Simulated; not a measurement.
**Collinear magnetic orders of CeSi2Pd2**

Does CeSi2Pd2 prefer parallel or opposed moments?

Main program and level: unnamed code; PBE with U = 6 eV on Ce f; plane-wave spin-polarised DFT, collinear, default PAW files, self-consistent single point.

**Measured values to reproduce.**

“Anisotropic magnetic properties and crystal electric field studies on CePd2Ge2 single crystal” (2013, arxiv:1307.5662) quotes from earlier work for CePd2Si2, ThCr2Si2-type tetragonal (earlier work): moment (ordered moment per Ce) 0.62 μB [literature value quoted in passing; method, sample form and temperature not stated …].

Most raw output is cut from this account.

In doubt: a part-filled 4f shell, where there is one, can sit in one of many states (steps 2, 3, 4, 5, 6, 7), so energies may not be the lowest and differences between runs may mislead.

## Step 1: The structure

Symmetry: I4/mmm, No. 139, tetragonal system. Conventional cell: a = 4.236 Å, b = 4.236 Å, c = 9.906 Å, α = 90.00°, β = 90.00°, γ = 90.00°. Nearest to Ce lie 10 Si at 3.22 to 3.77 Å and 8 Pd at 3.26 Å. Si has 1 Si at 2.36 Å and 4 Pd at 2.48 Å and 5 Ce at 3.22 to 3.77 Å nearest. Pd has 4 Si at 2.48 Å and 4 Pd at 3.00 Å and 4 Ce at 3.26 Å nearest. Farther neighbours are not listed.

## Step 2: Run 1 (ferro +)

The first start has every moment pointing the same way.

input.yaml reads:

```yaml
crystal:
  lattice:
    - [-2.1178150268, 2.1178150268, 4.9530901522]
    - [2.1178150268, -2.1178150268, 4.9530901522]
    - [2.1178150268, 2.1178150268, -4.9530901522]
  atoms:
    - { symbol: Ce, position: [0.0, 0.0, 0.0], spin: 1.0 }
    - { symbol: Si, position: [0.61909793, 0.61909793, 0.0] }
    - { symbol: Si, position: [0.38090207, 0.38090207, 0.0] }
    - { symbol: Pd, position: [0.25, 0.75, 0.5] }
    - { symbol: Pd, position: [0.75, 0.25, 0.5] }
magnetization:
  spin_polarized: true
kpoints:
  mp_grid: { grid: [12, 12, 12] }
hamiltonian:
  xc: pbe
  hubbard: { sites: [{ species: Ce, l: f, u_eff: 6.0 }] }
scf:
  occupations: { method: fermi_dirac, width: 0.15 }
checkpoint:
  write: ground.run
  compress: false
  write_wavefunctions: false
  write_every: 100000
```

On the command line:

```sh
> dft run input.yaml --threads 4 --pin off --max-ram 8192MiB --backend cpu --events-out ev --progress --plain --runs-dir out
```

Elapsed: 76 s, on 4 threads of Arm Neoverse V2, shared host; peak memory 1.8 GiB.

Site moment by atom:

```csv
atom,site moment (μB)
Ce1,0.988
Si2,-0.003
Si3,-0.003
Pd4,-0.001
Pd5,-0.001
```

The run ends ferromagnetic, with moments up to 0.988 μB.

## Step 3: Start 2: antiferro q=(0,1/2,0) +−

Wavevectors q are in fractions of the reciprocal vectors of the first cell as typed.

Now an order with opposed moments, at the same cutoff and smearing.

The shells start from the occupation matrices of the lowest run so far, in the hope that the orders share one orbital state.

This order needs a doubled cell of 10 atoms.

input.yaml reads:

```yaml
crystal:
  lattice:
    - [-2.1178150268, 2.1178150268, 4.9530901522]
    - [4.2356300536, -4.2356300536, 9.9061803044]
    - [2.1178150268, 2.1178150268, -4.9530901522]
  atoms:
    - { symbol: Ce, position: [0.0, 0.0, 0.0], spin: 1.0 }
    - { symbol: Ce, position: [0.0, 0.5, 0.0], spin: -1.0 }
    - { symbol: Si, position: [0.61909793, 0.309548965, 0.0] }
    - { symbol: Si, position: [0.61909793, 0.809548965, 0.0] }
    - { symbol: Si, position: [0.38090207, 0.190451035, 0.0] }
    - { symbol: Si, position: [0.38090207, 0.690451035, 0.0] }
    - { symbol: Pd, position: [0.25, 0.375, 0.5] }
    - { symbol: Pd, position: [0.25, 0.875, 0.5] }
    - { symbol: Pd, position: [0.75, 0.125, 0.5] }
    - { symbol: Pd, position: [0.75, 0.625, 0.5] }
magnetization:
  spin_polarized: true
kpoints:
  mp_grid: { grid: [12, 6, 12] }
hamiltonian:
  xc: pbe
  hubbard:
    occupation_matrices:
      a0_more:
        matrix:
          - [0.0049, 0.0, 0.0, -0.0002, 0.0, 0.0, 0.0]
          - [0.0, 0.0061, 0.0, 0.0, 0.0, 0.0011, 0.0]
          - [0.0, 0.0, 0.6216, 0.0, 0.0, 0.0, -0.4768]
          - [-0.0002, 0.0, 0.0, 0.0072, 0.0, 0.0, 0.0]
          - [0.0, 0.0, 0.0, 0.0, 0.0047, 0.0, 0.0]
          - [0.0, 0.0011, 0.0, 0.0, 0.0, 0.0044, 0.0]
          - [0.0, 0.0, -0.4768, 0.0, 0.0, 0.0, 0.3724]
      a0_less:
        matrix:
          - [0.0046, 0.0, 0.0, 0.0001, 0.0, 0.0, 0.0]
          - [0.0, 0.0054, 0.0, 0.0, 0.0, 0.0009, 0.0]
          - [0.0, 0.0, 0.0049, 0.0, 0.0, 0.0, -0.0003]
          - [0.0001, 0.0, 0.0, 0.0062, 0.0, 0.0, 0.0]
          - [0.0, 0.0, 0.0, 0.0, 0.0045, 0.0, 0.0]
          - [0.0, 0.0009, 0.0, 0.0, 0.0, 0.0041, 0.0]
          - [0.0, 0.0, -0.0003, 0.0, 0.0, 0.0, 0.0039]
    sites:
      - { site: 0, l: f, u_eff: 6.0, starting_ns: [{ spin: up, occupation_matrix: a0_more }, { spin: down, occupation_matrix: a0_less }] }
      - { site: 1, l: f, u_eff: 6.0, starting_ns: [{ spin: up, occupation_matrix: a0_less }, { spin: down, occupation_matrix: a0_more }] }
scf:
  occupations: { method: fermi_dirac, width: 0.15 }
  lower_state_search: "off"
checkpoint:
  write: ground.run
  compress: false
  write_wavefunctions: false
  write_every: 100000
output:
  write_density: true
  write_potential: true
  elf: true
  volumetric_format: npy
```

It took 2.2 min on 4 threads; peak memory 4.4 GiB; 8.6 min of CPU time.

Site moment by atom:

```csv
atom,site moment (μB)
Ce1,0.991
Ce2,-0.991
Si3,0.000
Si4,0.000
Si5,0.000
Si6,0.000
Pd7,0.003
Pd8,-0.003
Pd9,-0.003
Pd10,0.003
```

The run ends antiferromagnetic, with moments up to 0.991 μB.

## Step 4: Start 3: antiferro q=(1/2,1/2,1/2) +−

A self-consistent run from these starting moments shows which magnetic state they lead to.

To compare like with like, the orbital state of the lowest run so far is carried over.

This order needs a doubled cell of 10 atoms.

This run holds the same structure in another cell (a 5.788 → 11.576 Å, b 11.576 → 9.906 Å, c 5.788 → 4.236 Å, α 137.1 → 90.0°, β 137.1 → 68.5°, γ 62.3 → 31.2°).

input.yaml reads:

```yaml
crystal:
  lattice:
    - [-4.2356300536, 4.2356300536, 9.9061803044]
    - [0.0, 0.0, 9.9061803044]
    - [0.0, 4.2356300536, 0.0]
  atoms:
    - { symbol: Ce, position: [0.0, 0.0, 0.0], spin: 1.0 }
    - { symbol: Ce, position: [0.5, 0.0, 0.0], spin: -1.0 }
    - { symbol: Si, position: [0.0, 0.61909793, 0.0] }
    - { symbol: Si, position: [0.5, 0.61909793, 0.0] }
    - { symbol: Si, position: [0.0, 0.38090207, 0.0] }
    - { symbol: Si, position: [0.5, 0.38090207, 0.0] }
    - { symbol: Pd, position: [0.5, 0.75, 0.5] }
    - { symbol: Pd, position: [0.0, 0.75, 0.5] }
    - { symbol: Pd, position: [0.0, 0.25, 0.5] }
    - { symbol: Pd, position: [0.5, 0.25, 0.5] }
magnetization:
  spin_polarized: true
kpoints:
  mp_grid: { grid: [6, 12, 12] }
hamiltonian:
  xc: pbe
  hubbard:
    occupation_matrices:
      a0_more:
        matrix:
          - [0.0049, 0.0, 0.0, -0.0002, 0.0, 0.0, 0.0]
          - [0.0, 0.0061, 0.0, 0.0, 0.0, 0.0011, 0.0]
          - [0.0, 0.0, 0.6212, 0.0, 0.0002, 0.0, -0.4769]
          - [-0.0002, 0.0, 0.0, 0.0071, 0.0, 0.0, 0.0]
          - [0.0, 0.0, 0.0002, 0.0, 0.0047, 0.0, -0.0002]
          - [0.0, 0.0011, 0.0, 0.0, 0.0, 0.0043, 0.0]
          - [0.0, 0.0, -0.4769, 0.0, -0.0002, 0.0, 0.3727]
      a0_less:
        matrix:
          - [0.0046, 0.0, 0.0, 0.0001, 0.0, 0.0, 0.0]
          - [0.0, 0.0054, 0.0, 0.0, 0.0, 0.0009, 0.0]
          - [0.0, 0.0, 0.0049, 0.0, 0.0, 0.0, -0.0003]
          - [0.0001, 0.0, 0.0, 0.0062, 0.0, 0.0, 0.0]
          - [0.0, 0.0, 0.0, 0.0, 0.0045, 0.0, 0.0]
          - [0.0, 0.0009, 0.0, 0.0, 0.0, 0.0041, 0.0]
          - [0.0, 0.0, -0.0003, 0.0, 0.0, 0.0, 0.0038]
    sites:
      - { site: 0, l: f, u_eff: 6.0, starting_ns: [{ spin: up, occupation_matrix: a0_more }, { spin: down, occupation_matrix: a0_less }] }
      - { site: 1, l: f, u_eff: 6.0, starting_ns: [{ spin: up, occupation_matrix: a0_less }, { spin: down, occupation_matrix: a0_more }] }
scf:
  occupations: { method: fermi_dirac, width: 0.15 }
  lower_state_search: "off"
checkpoint:
  write: ground.run
  compress: false
  write_wavefunctions: false
  write_every: 100000
```

Elapsed: 2.4 min, on 4 threads; peak memory 4.7 GiB; 9.7 min of CPU time.

Site moment by atom:

```csv
atom,site moment (μB)
Ce1,0.990
Ce2,-0.990
Si3,0.003
Si4,-0.003
Si5,0.003
Si6,-0.003
Pd7,0.006
Pd8,-0.006
Pd9,-0.006
Pd10,0.006
```

The run ends antiferromagnetic, with moments up to 0.990 μB, 0.0563 meV an atom below the first run in free energy.

## Step 5: Run 4 (antiferro q=(0,0,1/2) +−)

The density is converged from the given moments; the state reached depends on that start.

The shells start from the occupation matrices of the lowest run so far, in the hope that the orders share one orbital state.

This order needs a doubled cell of 10 atoms.

This run holds the same structure in another cell (a 11.576 → 5.788 Å, b 9.906 → 5.788 Å, c 4.236 → 11.576 Å, α 90.0 → 137.1°, β 68.5 → 137.1°, γ 31.2 → 62.3°).

input.yaml reads:

```yaml
crystal:
  lattice:
    - [-2.1178150268, 2.1178150268, 4.9530901522]
    - [2.1178150268, -2.1178150268, 4.9530901522]
    - [4.2356300536, 4.2356300536, -9.9061803044]
  atoms:
    - { symbol: Ce, position: [0.0, 0.0, 0.0], spin: 1.0 }
    - { symbol: Ce, position: [0.0, 0.0, 0.5], spin: -1.0 }
    - { symbol: Si, position: [0.61909793, 0.61909793, 0.0] }
    - { symbol: Si, position: [0.61909793, 0.61909793, 0.5] }
    - { symbol: Si, position: [0.38090207, 0.38090207, 0.0] }
    - { symbol: Si, position: [0.38090207, 0.38090207, 0.5] }
    - { symbol: Pd, position: [0.25, 0.75, 0.25] }
    - { symbol: Pd, position: [0.25, 0.75, 0.75] }
    - { symbol: Pd, position: [0.75, 0.25, 0.25] }
    - { symbol: Pd, position: [0.75, 0.25, 0.75] }
magnetization:
  spin_polarized: true
kpoints:
  mp_grid: { grid: [12, 12, 6] }
hamiltonian:
  xc: pbe
  hubbard:
    occupation_matrices:
      a0_more:
        matrix:
          - [0.0049, 0.0, 0.0, -0.0002, 0.0, 0.0, 0.0]
          - [0.0, 0.0062, 0.0, 0.0, 0.0, 0.0011, 0.0]
          - [0.0, 0.0, 0.6215, 0.0, 0.0002, 0.0, -0.4767]
          - [-0.0002, 0.0, 0.0, 0.0071, 0.0, 0.0, 0.0]
          - [0.0, 0.0, 0.0002, 0.0, 0.0047, 0.0, -0.0002]
          - [0.0, 0.0011, 0.0, 0.0, 0.0, 0.0044, 0.0]
          - [0.0, 0.0, -0.4767, 0.0, -0.0002, 0.0, 0.3723]
      a0_less:
        matrix:
          - [0.0046, 0.0, 0.0, 0.0, 0.0, 0.0, 0.0]
          - [0.0, 0.0054, 0.0, 0.0, 0.0, 0.0009, 0.0]
          - [0.0, 0.0, 0.0049, 0.0, 0.0, 0.0, -0.0003]
          - [0.0, 0.0, 0.0, 0.0063, 0.0, 0.0, 0.0]
          - [0.0, 0.0, 0.0, 0.0, 0.0045, 0.0, 0.0]
          - [0.0, 0.0009, 0.0, 0.0, 0.0, 0.0041, 0.0]
          - [0.0, 0.0, -0.0003, 0.0, 0.0, 0.0, 0.0038]
    sites:
      - { site: 0, l: f, u_eff: 6.0, starting_ns: [{ spin: up, occupation_matrix: a0_more }, { spin: down, occupation_matrix: a0_less }] }
      - { site: 1, l: f, u_eff: 6.0, starting_ns: [{ spin: up, occupation_matrix: a0_less }, { spin: down, occupation_matrix: a0_more }] }
scf:
  occupations: { method: fermi_dirac, width: 0.15 }
  lower_state_search: "off"
checkpoint:
  write: ground.run
  compress: false
  write_wavefunctions: false
  write_every: 100000
```

Wall time 3.7 min (4 threads); peak memory 6.7 GiB.

The run ends antiferromagnetic, with moments up to 0.989 μB.

## Step 6: Order 5, typed as antiferro q=(0,1/2,0) +−

An open shell under U can end in several orbital states, so this order is run again from the occupation matrices of the lowest run so far.

input.yaml, the sections that differ from step 5:

```yaml
crystal:
  lattice:
    - [-2.1178150268, 2.1178150268, 4.9530901522]
    - [4.2356300536, -4.2356300536, 9.9061803044]
    - [2.1178150268, 2.1178150268, -4.9530901522]
  atoms:
    - { symbol: Ce, position: [0.0, 0.0, 0.0], spin: 1.0 }
    - { symbol: Ce, position: [0.0, 0.5, 0.0], spin: -1.0 }
    - { symbol: Si, position: [0.61909793, 0.309548965, 0.0] }
    - { symbol: Si, position: [0.61909793, 0.809548965, 0.0] }
    - { symbol: Si, position: [0.38090207, 0.190451035, 0.0] }
    - { symbol: Si, position: [0.38090207, 0.690451035, 0.0] }
    - { symbol: Pd, position: [0.25, 0.375, 0.5] }
    - { symbol: Pd, position: [0.25, 0.875, 0.5] }
    - { symbol: Pd, position: [0.75, 0.125, 0.5] }
    - { symbol: Pd, position: [0.75, 0.625, 0.5] }
kpoints:
  mp_grid: { grid: [12, 6, 12] }
# magnetization, hamiltonian, scf, checkpoint: as in step 5
```

The job ended after 2.1 min (4 threads; peak memory 4.4 GiB).

The run ends antiferromagnetic, with moments up to 0.991 μB.

It ends on the same state as the earlier run of this order.

## Step 7: Run 6 (ferro +)

The same order again, its shells started from the orbital state of the lowest run.

input.yaml reads:

```yaml
crystal:
  lattice:
    - [-2.1178150268, 2.1178150268, 4.9530901522]
    - [2.1178150268, -2.1178150268, 4.9530901522]
    - [2.1178150268, 2.1178150268, -4.9530901522]
  atoms:
    - { symbol: Ce, position: [0.0, 0.0, 0.0], spin: 1.0 }
    - { symbol: Si, position: [0.61909793, 0.61909793, 0.0] }
    - { symbol: Si, position: [0.38090207, 0.38090207, 0.0] }
    - { symbol: Pd, position: [0.25, 0.75, 0.5] }
    - { symbol: Pd, position: [0.75, 0.25, 0.5] }
magnetization:
  spin_polarized: true
kpoints:
  mp_grid: { grid: [12, 12, 12] }
hamiltonian:
  xc: pbe
  hubbard:
    occupation_matrices:
      a0_more:
        matrix:
          - [0.0049, 0.0, 0.0, -0.0002, 0.0, 0.0, 0.0]
          - [0.0, 0.0062, 0.0, 0.0, 0.0, 0.0011, 0.0]
          - [0.0, 0.0, 0.6215, 0.0, 0.0002, 0.0, -0.4767]
          - [-0.0002, 0.0, 0.0, 0.0071, 0.0, 0.0, 0.0]
          - [0.0, 0.0, 0.0002, 0.0, 0.0047, 0.0, -0.0002]
          - [0.0, 0.0011, 0.0, 0.0, 0.0, 0.0044, 0.0]
          - [0.0, 0.0, -0.4767, 0.0, -0.0002, 0.0, 0.3723]
      a0_less:
        matrix:
          - [0.0046, 0.0, 0.0, 0.0, 0.0, 0.0, 0.0]
          - [0.0, 0.0054, 0.0, 0.0, 0.0, 0.0009, 0.0]
          - [0.0, 0.0, 0.0049, 0.0, 0.0, 0.0, -0.0003]
          - [0.0, 0.0, 0.0, 0.0063, 0.0, 0.0, 0.0]
          - [0.0, 0.0, 0.0, 0.0, 0.0045, 0.0, 0.0]
          - [0.0, 0.0009, 0.0, 0.0, 0.0, 0.0041, 0.0]
          - [0.0, 0.0, -0.0003, 0.0, 0.0, 0.0, 0.0038]
    sites:
      - { site: 0, l: f, u_eff: 6.0, starting_ns: [{ spin: up, occupation_matrix: a0_more }, { spin: down, occupation_matrix: a0_less }] }
scf:
  occupations: { method: fermi_dirac, width: 0.15 }
  lower_state_search: "off"
checkpoint:
  write: ground.run
  compress: false
  write_wavefunctions: false
  write_every: 100000
```

It took 1.7 min on 4 threads; peak memory 2.6 GiB; 6.8 min of CPU time.

The run ends ferromagnetic, with moments up to 0.988 μB.

It ends on the same state as the earlier run of this order.

## Step 8: Ranking

Lowest of the starts tried; no proof of the ground state. Ranking, by row:

```csv
typed order,final state,order kept,energy over the lowest (meV an atom),energy (meV a magnetic atom),largest moment (μB),net moment (μB a cell),atoms
"antiferro q=(1/2,1/2,1/2) +-",antiferromagnetic,yes,0,0,0.99,0,10
"antiferro q=(0,1/2,0) +-",antiferromagnetic,yes,0.02,0.098,0.991,0,10
ferro +,ferromagnetic,yes,0.056,0.282,0.988,1.024,5
"antiferro q=(0,0,1/2) +-",antiferromagnetic,yes,0.094,0.47,0.989,0,10
```

## Step 9: What came out

| Item | Value |
| --- | --- |
| lowest state found | antiferromagnetic (typed antiferro q=(1/2,1/2,1/2) +−) |
| largest site moment in that state | 0.990 μB |
| net moment a cell in that state | 0 μB |
| next state | antiferromagnetic, 0.0983 meV a magnetic atom higher |

What this shows: Of the runs that finished, the antiferromagnetic state from the start «antiferro q=(1/2,1/2,1/2) +−» lies lowest, with moments up to 0.990 μB, 0.098 meV a magnetic atom below the next, another antiferromagnetic state. The two lowest states lie so close that the mesh, the functional or spin–orbit coupling could swap them. The moments on Ce change by no more than 1 % between the orders, so they keep their size. These are free energies at a smearing of 0.15 eV; extrapolated to zero width the step to the next state is 0.0593 meV a magnetic atom.

What this leaves open: Only free energies at a smearing of 0.15 eV are compared; with states at the Fermi level the differences shift at zero width. Only 4 distinct collinear end states were compared; further patterns, canted and longer-period orders are not in the ranking. Computed site moments are spin alone, inside a sphere; measured ones hold the orbital part as well. The cell is a computed entry of a database, at its computed volume; whether it is the phase that this substance takes at low temperature was not checked, so the results belong to this structure alone. The program's own search for lower states was off in the run that this rests on. Compounds of Ce, Sm and Yb can be of mixed valence; a U then imposes a local moment that the real crystal need not have. Open f shells have many stationary orbital fillings and no spin–orbit coupling acts here, so the state need not be the lowest and spin-only moments miss the orbital part.

Computed beside measured:

| quantity | measured | PBE with U = 6 eV on Ce f |
| --- | --- | --- |
| moment (Ce) (μB) | 0.62 | 0.99 (+59.7 %) |

Measured values from arxiv:1307.5662 (2013).

**Verdict.** The moment is off by +59.7 %. No cell relaxation is part of this session.

[Logs and program files are shortened in this print: banners, set-up blocks, solver, clock and traceback lines can be left out without a mark of their own.]

[Logs are printed without paths, hosts, clocks, repeated set-up lines and the standing remarks that a program may print on its own settings, such as how far it seeks lower states.]

[Hosts, paths, dates, database ids (printed as entryN), source tags and the programs' standing remarks are cut or masked in the printed files.]

[Where a cell is said to come from a database of computed structures, the database is the Materials Project.]
